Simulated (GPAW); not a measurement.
# A resonance of the Se K edge of Cu2Se (Fm-3m) against bond length

The cell was scaled uniformly, with the atoms at fixed fractional places, and the Se K spectrum of atom 1 (8 Cu at 2.51 Å (cubic, site symmetry m-3m) at V × 1) was computed each time (GPAW, LDA, excited-electron core hole (neutral cell), 12-atom cell with 5.8 Å between holes, 5×5×5 k points, dipole transitions, Gaussian full width 2.33 eV up to 4 eV, rising linearly to 3.5 eV at 25 eV). One of the maxima over 12 eV that can be followed through the series is drawn at random; its energy counts from each run's own zero, the lowest empty level, and is refined by a parabola through three grid points.

| volume | nearest distance R (Å) | maximum (eV) |
| --- | --- | --- |
| V × 0.91 | 2.435 | 13.80 |
| V × 0.94 | 2.461 | ? |
| V × 1 | 2.512 | 13.11 |
| V × 1.06 | 2.562 | 12.70 |

**Question.** A scattering resonance should follow E = a + b/R². Fit this to the given rows and predict the maximum at V × 0.94.

With x = 1/R²: 0.16866, 0.15847 and 0.15235 Å⁻², mean 0.15983; the mean of E is 13.203 eV. Σ(x − x̄)(E − Ē) = 0.00916 and Σ(x − x̄)² = 0.0001358, so b = 67.5 eV Å² and a = 13.203 − 67.5 × 0.15983 = 2.42 eV. The line passes the given rows within 0.00 eV. At R = 2.461 Å, x = 0.16511 and E = 13.56 eV. The run gives 13.49 eV: the interpolation misses by +0.07 eV, against a total move of 1.10 eV over the series. The offset a shouldn't be read as the rule's energy origin: the zero itself moves with volume. Over so small a range of R any smooth trend fits this form. The script folds with a Gaussian, whereas the core hole's own line is a Lorentzian, so the onset is too steep and the first peak too high. The unit cell's mesh shows no gap over 0.35 eV. That is right for a metallic compound; for a small-gap or correlated insulator it would be the fault of the functional or of the assumed magnetic order, and the hole would be screened too well.

Measured cost of this study's runs, whether or not they are used above (GPAW, LDA, Cu2Se, cutoff 430 eV), all on 2 MPI ranks of Arm Neoverse V1, shared host:

| run | atoms | k-mesh | spectrum's k-mesh | empty bands | core hole | wall time |
| --- | --- | --- | --- | --- | --- | --- |
| SCF | 3 | 7×7×7 | – | – | – | 6.5 s |
| core-level spectrum | 12 | 4×4×4 | 5×5×5 | 119 | XCH | 2.6 min |
| core-level spectrum | 12 | 5×5×5 | 5×5×5 | 109 | XCH | 2.3 min |
| core-level spectrum | 12 | 5×5×5 | 5×5×5 | 112 | XCH | 2.4 min |
| core-level spectrum | 12 | 4×4×4 | 5×5×5 | 126 | XCH | 2.9 min |

[Hosts, paths, dates, database ids (printed as entryN), source tags and the programs' standing remarks are cut or masked in the printed files.]

[Lists of maxima count a maximum above −3 eV only where it reaches 4 % of the highest in the window and stands out from its surroundings by 2 % of it (1.5 % where it reaches 55 %); shoulders and weaker maxima are passed over, and of the rest the first, up to two pre-edge ones and the few strongest are named.]
